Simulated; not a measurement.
A series of runs on CsPbBr3 (Pm-3m).

Symmetry: Pm-3m, No. 221, cubic system. The conventional cell has a = 5.949 Å, b = 5.949 Å, c = 5.949 Å, α = 90.00°, β = 90.00°, γ = 90.00°. Nearest to Cs lie 12 Br at 4.21 Å. Pb has 6 Br at 2.97 Å nearest. Br has 2 Pb at 2.97 Å and 4 Cs at 4.21 Å nearest. Farther neighbours and most contacts between anions are not listed.

```xyz
5
Lattice="5.9486 0.0000 0.0000 0.0000 5.9486 0.0000 0.0000 0.0000 5.9486" Properties=species:S:1:pos:R:3 pbc="T T T"
Cs    0.0000    0.0000    0.0000
Pb    2.9743    2.9743    2.9743
Br    2.9743    2.9743    0.0000
Br    2.9743    0.0000    2.9743
Br    0.0000    2.9743    2.9743
```

The cell and positions are those that the Materials Project relaxed with its own functionals (PBE, PBE+U or r2SCAN), kept fixed. Spin-orbit coupling is left out unless a run names it.

Gaps on one mesh (2×2×2 mesh, 878 empty bands, screening to 150 eV, PAW set soft_1 files) as the start is changed. Program: an electronic-structure code.

| run | exact-exchange fraction | start gap (eV) | G0W0 gap (eV) |
| --- | --- | --- | --- |
| PBE | 0 | 1.622 | 2.716 |
| PBE with 20 % screened exact exchange | 0.2 | 2.216 | 3.106 |
| PBE with 50 % screened exact exchange | 0.5 | 3.162 | 3.650 |
| PBE with 75 % screened exact exchange | 0.75 | 3.988 | 4.060 |
| PBE with 90 % screened exact exchange | 0.9 | 4.493 | 4.286 |

Fit the last column against the exact-exchange fraction by a straight line and predict the withheld run, PBE with 60 % screened exact exchange (exact-exchange fraction = 0.6). How good is the prediction?

Least squares: the means are x = 0.47 and y = 3.564 eV; Σ(x − x̄)(y − ȳ) = 0.9744 and Σ(x − x̄)² = 0.558, so the slope is 1.746.

G0W0: 2.743 +1.7463 x eV, with an r.m.s. residual of 0.024 eV. It predicts 3.791 eV; the run gave 3.819 eV, a miss of +0.028 eV, 2 % of the range of the series. The prediction is good.

The start's gap rises by 3.19 eV per unit and the G0W0 gap by 1.75 eV, 55 % of it: G0W0 removes part of the dependence on its start, not all.

Limits: not at the basis limit; no spin-orbit coupling; coarse k mesh.

Measured cost of this study's runs, whether or not they are used above (G0W0, CsPbBr3, 5 atoms, k-mesh 2×2×2, cutoff 420 eV, 878 empty bands, screening cutoff 150 eV, contour deformation), all on 1 × NVIDIA H100 80GB HBM3 (shared by up to 6 runs) with 3 threads of AMD EPYC 7R13 (Zen 3), shared host:

| level | runs | wall time |
| --- | --- | --- |
| PBE | 1 | 17 s |
| PBE-type hybrid | 5 | 45 to 60 s each |

[Paths, hosts, dates, memory and timing lines, banners, echoed tables and standing remarks are left out of the program output.]

[Logs are printed without paths, hosts, clocks, repeated set-up lines and the standing remarks that a program may print on its own settings, such as how far it seeks lower states.]

[Runs of the session that timed out or met a known fault of the program may be left out.]

[Cells called generated may have been cut or substituted from an entry of the Crystallography Open Database or the Materials Project.]

[Hosts, paths, dates, database ids (printed as entryN), source tags and the programs' standing remarks are cut or masked in the printed files.]
